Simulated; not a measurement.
# vanadium_Si in SiC (F-43m), charge 0, part 2 of 3

Aim: the structure, spin and electronic states of vanadium_Si in SiC (F-43m) with charge 0. The model is a cell of 64 host atoms with 1 Si taken out and 1 V put in.

Plane-wave PAW DFT, PBE; relaxation and single points of a defect supercell.

So far: Starting point; Relaxation, PBE.

## 2. Relaxation, PBE (continued)

Level of this step: plane-wave PAW DFT, PBE; relaxation of all atoms of a defect supercell.

Relaxation path:

```
step  energy less that of the first step (eV)  largest force component (eV/Å)
   1                                   0.0000                          1.7276
   2                                  -1.5440                          1.0131
   3                                  -1.3444                          1.7356
   4                                  -2.0533                          0.1538
   5                                  -1.9604                          0.7825
   6                                  -2.0629                          0.0725
   7                                  -2.0649                          0.0439
   8                                  -2.0545                          0.4315
   9                                  -2.0661                          0.0377
  10                                  -2.0663                          0.0176
  11                                  -2.0665                          0.0133
  12                                  -2.0666                          0.0108
  13                                  -2.0667                          0.0056
```

Relaxation steps 3, 5, 8 were tried and not accepted.

The atoms that moved most (Å, from the sites as typed, ahead of the random displacement, the mean shift of all atoms taken out):

```
atom      dx      dy      dz  length
 C53   0.036  -0.049  -0.048   0.078
 C46   0.033   0.047   0.049   0.076
 V57   0.064   0.001  -0.005   0.064
 C31  -0.040   0.023  -0.023   0.051
  C8  -0.035  -0.023   0.023   0.048
Si50  -0.019  -0.016  -0.015   0.029
Si42  -0.017   0.016   0.016   0.029
Si44   0.011  -0.018   0.016   0.027
```

The largest force component ends at 0.0056 eV/Å, within the tolerance of 0.01 eV/Å. The energy fell by 2.07 eV, counted from the randomly displaced start.

Neighbours of V57 at the end:

```
atom  distance (Å)
 C53         1.935
 C46         1.938
 C31         1.981
  C8         1.984
Si60         3.070
Si51         3.072
Si59         3.072
Si44         3.074
Si58         3.106
Si34         3.110
Si50         3.117
Si42         3.123
```

## 3. Single point on the relaxed structure

Defect states can disperse in a cell of this size, so the energy is taken again at a 2×2×2 shifted mesh, on the relaxed structure. This run also reports how far each state near the gap is spread, and the spin density at the nuclei.

The sampling is now a 2×2×2 shifted mesh.

Contents of q0_M1.point/input.yaml:

```yaml
crystal:
  checkpoint: "../q0_M1.relax_smeared.run"
  host: checkpoint
basis:
  ecutwfc: 420
  xc_grid: 2
hamiltonian:
  xc: pbe
kpoints:
  mp_grid: { grid: [2, 2, 2], shift: [0.5, 0.5, 0.5] }
magnetization:
  spin_polarized: true
  initial_magnetization: 1
  spin_locking: { lock_magnetization: hard }
scf:
  occupations: { method: fermi_dirac, width: 0.01 }
  max_iter: 60
output:
  forces: true
  eigenvalues: true
  charged_corrections:
    epsilon: 7.0
    static_epsilon: 10.39
    defect_position: [0.5, 0.5, 0.5]
  eigenstates: { localisation: true }
  populations: true
  efg: {}
  band_densities: [{ bands: [v1, v1] }, { bands: [c1, c1] }]
  write_density: true
  write_potential: true
  volumetric_format: npy
checkpoint:
  read: "../q0_M1.relax_smeared.run"
  write: "../q0_M1.point.run"
  compress: false
  write_wavefunctions: false
  write_every: 100000
```

The run is started by

```
dft run input.yaml --threads 4 --pin off --max-ram 9420MiB --backend cpu --events-out ev --progress --plain --runs-dir out
```

Numbers of over 12 decimals in the logs are rounded to 6 here.

Output:

```text
[...]
crystal.checkpoint: the structure is that of <dir>, a `relax` run, at its step 13: its result, under pbe at a charge of 0 e; 64 atoms read, 1 with a starting moment; crystal.structure_sha256 for this input is
[...]
Crystal: 64 atoms, lattice volume = 672.097 Å³
Basis set: ecut = 420 eV, 13205 PW (Γ), exchange–correlation on 120×120×120 points (8 copies of the dense FFT grid, shifted against one another)
Bands: 197, of which v1, the nominal top of the filled ones, is band 133 counted from 1 (132 counted from 0)
Symmetry: 1 space group operations
[...]
k-points: 4 of 8 (time reversal used)
[...]
Stability of the state it starts from, as read at its close in the collinear treatment: not read negative (Ritz values of 1 − χ₀K, real part plus size of imaginary part, from 0.16 to 0.17, by its mixing steps under no symmetry); [...]
Starting moments: Σ|m| = 1 μB on 1 of 64 sites; this step starts from the density that it was given
[...]
iter 1 solved again at ethr=2.09e-4 eV; its pass at ethr=3.10e-3 eV (dr2=5.53e-1 eV) is discarded
SCF iter   1: F=—  HF=-30663.391766 eV  |F-HF|=—  |Δ(HF+E_count)|=         —  Δρ=7.19e-3 (↑7.19e-3 ↓2.16e-3)  dr2=5.26e-1  dr2_m=9.00e-2  M=1.000 μB ∫|m|=1.228 μB  β_m=0.30  ethr=2.09e-4  ⟨swp⟩=3.0  Hψ=9685  notcnv=0
[...]
spin=Collinear: Resta preconditioning applied to the charge; magnetization (m = ρ↑ − ρ↓) channel mixes plain (no charge-response kernel on spin).
SCF iter   2: F=—  HF=-30663.353408 eV  |F-HF|=—  |Δ(HF+E_count)|=   3.84e-2  Δρ=3.38e-3 (↑2.90e-3 ↓3.38e-3)  dr2=1.21e-1  dr2_m=2.94e-2  M=1.000 μB ∫|m|=1.206 μB  β_m=0.34  ethr=1.98e-4  ⟨swp⟩=2.5  Hψ=3130  notcnv=0
[...]
SCF iter  29: F=-30663.355664 eV  HF=-30663.355664 eV  |F-HF|=1.46e-11  |Δ(HF+E_count)|=   2.80e-9  Δρ=2.52e-7 (↑2.52e-7 ↓4.09e-8)  dr2=1.92e-10  dr2_m=9.14e-11  M=1.000 μB ∫|m|=1.223 μB  ethr=4.74e-12  ⟨swp⟩=6.5  Hψ=6801  notcnv=0
SCF 1 converged in 29 iterations: F = -30663.355664 eV  dr2 = 1.92e-10
[...]
at 9 of the mixer's solves, the last at iteration 16, it left a direction of its history that read negative out of its fit and stepped the other way along it
SCF converged after 29 iterations
[...]
Magnetization: 1.0000 μB (133.0000 up, 132.0000 down)
Absolute magnetization: 1.2240 μB (∫|ρ↑−ρ↓|, with the PAW one-centre terms)
[...]
Per-site moments (μB) at R_I (Å): [(6.850267394179955e-5, 0.780557), (0.000270902, 0.781542), (0.000332786, 0.780333), [... 61 left out ...]
Free energy (F): -30663.355664 eV
[...]
Internal energy: -30663.355240 eV  (E = F + TS)
E sigma→0 (E₀):  -30663.355452 eV
Entropy (-TS):   -0.000424 eV (-0.007 meV/atom)
Fermi energy:    10.939081 (↑ 10.939081, ↓ 10.262992) eV
[...]
--- Forces (eV/Å), atoms counted from 1 ---
  atom   1  Si    -0.00663754     0.04073513    -0.00954160
  atom   2  Si     0.00334702    -0.06499513     0.00986908
  [... 5 atoms left out ...]
  atom   8  C      0.16785868    -0.31833189     0.10823196
  [... 3 atoms left out ...]
  atom  12  Si     0.14047663    -0.07313567     0.02637584
  [... 6 atoms left out ...]
  atom  19  Si     0.07965871    -0.06234705     0.16256617
  [... 7 atoms left out ...]
  atom  27  Si     0.06414128    -0.01827432    -0.17308877
  atom  28  Si     0.12118911     0.13639521    -0.02128243
  [... 2 atoms left out ...]
  atom  31  C      0.24201321     0.38297272    -0.15271576
  [... 2 atoms left out ...]
  atom  34  Si    -0.27900190     0.05982210    -0.05650167
  [... 11 atoms left out ...]
  atom  46  C      0.26189482     0.25893061     0.03501021
  [... 6 atoms left out ...]
  atom  53  C      0.23361300    -0.24686401    -0.08392310
  [... 3 atoms left out ...]
  atom  57  V     -0.59928269    -0.00054217     0.04251113
  [... 7 atoms left out ...]
  max |Σ_I F_I| component: 1.04e-6 eV/Å
--- PAW observables at the nuclei: V_zz in 10²¹ V/m², potentials from the cell's mean, atoms counted from 1 ---
  [... 14 lines on atoms farther from the defect left out ...]
  atom   8  C  V_zz =    -0.920278   η = 0.2374   by run symmetry: allowed
            electrostatic potential = -418.704625 V   contact ρ = 867.639106 e/Å³   contact ρ_s (e/Å³): all electrons -0.090565, valence -0.102245
  [... 6 lines on atoms farther from the defect left out ...]
  atom  12  Si V_zz =    +0.508532   η = 0.4200   by run symmetry: allowed
[...]
atom  19  Si V_zz =    +0.408907   η = 0.7121   by run symmetry: allowed
[...]
atom  27  Si V_zz =    +0.405285   η = 0.6116   by run symmetry: allowed
[...]
atom  28  Si V_zz =    +0.527301   η = 0.3974   by run symmetry: allowed
[...]
atom  31  C  V_zz =    -0.947886   η = 0.2311   by run symmetry: allowed
[...]
atom  34  Si V_zz =    +0.379801   η = 0.8924   by run symmetry: allowed
[...]
atom  46  C  V_zz =    -1.269179   η = 0.2971   by run symmetry: allowed
[...]
atom  53  C  V_zz =    -1.288326   η = 0.2753   by run symmetry: allowed
[...]
atom  57  V  V_zz =    +7.307084   η = 0.4380   by run symmetry: allowed
[...]
--- Band table (eV; the first three rows and the last of 8) ---
[...]
[... further k-points left out ...]
--- Löwdin populations: 64 sites ---
  site symbol       q [e]    m [muB]
     0     Si      2.9514     0.0005
     1     Si      2.9561     0.0010
  [... 5 atoms left out ...]
     7      C      4.9525    -0.0252
  [... 3 atoms left out ...]
    11     Si      2.9573     0.0023
  [... 6 atoms left out ...]
    18     Si      2.9639     0.0105
  [... 7 atoms left out ...]
    26     Si      2.9628     0.0101
    27     Si      2.9565     0.0022
  [... 2 atoms left out ...]
    30      C      4.9517    -0.0254
  [... 2 atoms left out ...]
    33     Si      2.9740     0.0168
  [... 11 atoms left out ...]
    45      C      4.9499    -0.0309
  [... 6 atoms left out ...]
    52      C      4.9502    -0.0314
  [... 3 atoms left out ...]
    56      V     11.9459     0.9577
  [... 7 atoms left out ...]
  spilling = 0.009231 (of n_electrons = 265.000000)
--- Band densities, each state counted as filled ---
  window                                       electrons  max residual (eV)  cut levels
  bands: [v1, v1]                    1.000000 + 1.000000             4.5e-4           0
  bands: [c1, c1]                    1.000000 + 1.000000             1.4e-4           0
```

Elapsed: 3.6 min, on 4 threads of Arm Neoverse V1, shared host; peak memory 2.9 GiB.

In the SCF lines HF is the Harris–Foulkes energy and dr2 the Hartree energy of the density residual, in eV; the loop may stop once dr2 is under the threshold and the program's other checks hold. Hψ counts applications of the Hamiltonian.

Under PBE at a 2×2×2 shifted mesh the largest force component on this structure is 0.60 eV/Å, so it isn't at rest in these settings.

States next to the filling edge at the first k-point, on the run's own zero (eigenstates.tsv). The participation number counts the atoms that a state is spread over, of 64; bands count from 0.

```
spin  band  energy (eV)  occupation  participation  largest share on  share
down   126        8.591        1.00           15.7                C8   0.19
down   127        8.791        1.00           37.0               V57   0.06
down   128        8.798        1.00           44.6               C55   0.04
down   129        8.816        1.00           42.5               C53   0.04
down   130        9.130        1.00           46.7                C7   0.04
down   131        9.133        1.00           46.6                C6   0.04
down   132       11.396        0.00            3.9               V57   0.50
down   133       11.563        0.00           37.3               V57   0.11
down   134       11.585        0.00           42.7               V57   0.10
down   135       11.706        0.00           12.4               V57   0.26
down   136       12.330        0.00            2.5               V57   0.63
  up   127        8.754        1.00           38.2               V57   0.06
  up   128        8.776        1.00           38.6               V57   0.06
  up   129        8.811        1.00           44.1               C54   0.04
  up   130        9.117        1.00           46.0                C7   0.04
  up   131        9.123        1.00           46.1                C5   0.03
  up   132       10.890        0.99            2.2               V57   0.67
  up   133       11.000        0.00            2.3               V57   0.66
  up   134       11.491        0.00           23.3               V57   0.17
  up   135       11.550        0.00           34.0               V57   0.12
  up   136       11.611        0.00           33.5               V57   0.13
  up   137       12.303        0.00           15.5               V57   0.23
```

Under PBE at the first k-point of a 2×2×2 shifted mesh, the highest filled state is spin up, spread over 2 of 64 atoms, and the lowest empty one, 0.11 eV above it, is spin up, spread over 2 of 64 atoms.

Löwdin populations of the atoms near the centre, and their excess over far atoms of the same element, which can also hold differences between inequivalent host sites (the log counts sites from 0):

```
atom  distance from the centre (Å)  electrons  excess
 V57                          0.06     11.946       -
  C8                          1.94      4.952  -0.014
 C31                          1.95      4.952  -0.014
 C46                          1.97      4.950  -0.016
 C53                          1.98      4.950  -0.016
Si12                          3.10      2.957   0.003
Si34                          3.10      2.974   0.020
Si19                          3.11      2.964   0.009
```

The largest moments in the atoms' spheres: V57 0.67, C53 -0.02, C46 -0.02, C31 -0.01, C8 -0.01, Si58 0.01 μB.

Isotropic hyperfine couplings from the contact spin densities (Fermi contact term with core polarisation, no dipolar part), the largest:

```
atom  isotope  distance from the centre (Å)  contact spin density (e/Å³)  A (MHz)
 V57      51V                          0.06                       -0.465    -81.2
Si34     29Si                          3.10                        0.320    -42.2
Si58     29Si                          3.11                        0.320    -42.1
Si42     29Si                          3.12                        0.224    -29.6
Si50     29Si                          3.12                        0.222    -29.2
Si19     29Si                          3.11                        0.211    -27.8
Si27     29Si                          3.11                        0.205    -27.0
Si59     29Si                          3.12                        0.189    -25.0
Si51     29Si                          3.12                        0.180    -23.7
  C8      13C                          1.94                      -0.0906    -15.1
```

Spin density in the ac plane at fractional y = 0.500, through the centre, with atoms of Si and V within 0.45 Å of it.

Ten even steps from '_' (-0.01 × 1e-1 e/Å³) to '@' (9.36 × 1e-1 e/Å³), each cell a mean:
```
__________________________________________________
__________________________________________________
__________________________________________________
__________________________________________________
__________________________________________________
__________________________________________________
__________________________________________________
__________________________________________________
__________________________________________________
__________________________________________________
____________________..::::::::..__________________
____________________--%%@@@@%%--__________________
____________________::==++++==::__________________
__________________________________________________
__________________________________________________
__________________________________________________
__________________________________________________
__________________________________________________
__________________________________________________
__________________________________________________
__________________________________________________
__________________________________________________
__________________________________________________
__________________________________________________
```
Columns run along a (8.8 Å), rows up along c (8.8 Å). Atoms in or near the plane, at fractional coordinates: Si at (0.00, 0.00), Si at (0.25, 0.25), Si at (0.00, 0.50), Si at (0.25, 0.75), Si at (0.50, 0.00), Si at (0.75, 0.25), V at (0.51, 0.50), Si at (0.75, 0.75).

Valence density in the ac plane at fractional y = 0.500, through the centre, with atoms of Si and V within 0.45 Å of it. It is the smooth field of the valence electrons, not physical close to the nuclei.

Values in e/Å³, 13 rows by 16 columns, each cell a mean:
```
 0  0  0  0  0  0  0  0  0  0  0  0  0  0  0  0
 0  0  0  0  0  0  0  0  0  0  0  0  0  0  0  0
 0  0  0  0  0  0  0  0  0  0  0  0  0  0  0  0
 0  0  0  0  0  0  0  0  0  0  0  0  0  0  0  0
 0  0  0  0  0  0  0  0  0  0  0  0  0  0  0  0
 0  0  0  0  0  0  0  2  4  1  0  0  0  0  0  0
 0  0  0  0  0  0  1  7 12  3  0  0  0  0  0  0
 0  0  0  0  0  0  0  1  2  1  0  0  0  0  0  0
 0  0  0  0  0  0  0  0  0  0  0  0  0  0  0  0
 0  0  0  0  0  0  0  0  0  0  0  0  0  0  0  0
 0  0  0  0  0  0  0  0  0  0  0  0  0  0  0  0
 0  0  0  0  0  0  0  0  0  0  0  0  0  0  0  0
 0  0  0  0  0  0  0  0  0  0  0  0  0  0  0  0
```
Columns run along a (8.8 Å), rows up along c (8.8 Å). Atoms in or near the plane, at fractional coordinates: Si at (0.00, 0.00), Si at (0.25, 0.25), Si at (0.00, 0.50), Si at (0.25, 0.75), Si at (0.50, 0.00), Si at (0.75, 0.25), V at (0.51, 0.50), Si at (0.75, 0.75).

Electrostatic potential energy in the ac plane at fractional y = 0.500, through the centre, with atoms of Si and V within 0.45 Å of it. With pseudopotentials it is smooth inside the atoms' cores, unlike the true potential.

Values in eV, 13 rows by 16 columns, each cell a mean:
```
-36  -7  10  13  13  11   2 -28 -36  -7  10  12  13  11   2 -28
  5   9  10   6   4   9  10   6   5   9  10   5   4   8  10   6
 13  11   1 -31 -38  -8  10  13  13  11   2 -30 -39  -9   9  13
 13  11  -1 -37 -44 -11  10  13  13  11   0 -35 -44 -13   9  13
  9  10   9   1  -2   7  11   9   7  10   9   2  -1   7  10   9
-27  -3  10  12  12  12   5 -14 -18  -7   9  12  12  11   4 -19
-49 -16   9  13  13  12   0 -19 -15 -15   7  13  13  11  -2 -41
-12   3  10  11  11  11   8  -7 -12   0  10  11  11  11   7  -7
 11  11   6  -9 -14   3  11  11  11  11   7  -8 -13   2  10  11
 13  11  -3 -42 -49 -15   9  13  13  11  -1 -41 -49 -16   9  13
 12  11   5 -18 -24  -1  10  12  12  11   5 -18 -26  -3  10  12
 -3   6  10  10   9  10   8   0  -3   6  10   9   9  10   8   0
-45 -13   9  13  13  11  -1 -38 -45 -13   9  13  13  11  -1 -38
```
Columns run along a (8.8 Å; values clipped at the 3rd and 97th percentile), rows up along c (8.8 Å). Atoms in or near the plane, at fractional coordinates: Si at (0.00, 0.00), Si at (0.25, 0.25), Si at (0.00, 0.50), Si at (0.25, 0.75), Si at (0.50, 0.00), Si at (0.75, 0.25), V at (0.51, 0.50), Si at (0.75, 0.75).

(Continued in part 3 of 3.)

[Logs are printed without paths, hosts, clocks, repeated set-up lines and the standing remarks that a program may print on its own settings, such as how far it seeks lower states.]

[Hosts, paths, dates, database ids (printed as entryN), source tags and the programs' standing remarks are cut or masked in the printed files.]

[A defect's name tells the site on which it was built; relaxed atoms can leave that site.]

[For some hosts the program warned that the k-mesh of the response run may be too coarse for force constants and the static dielectric constant; such warnings are not shown here.]
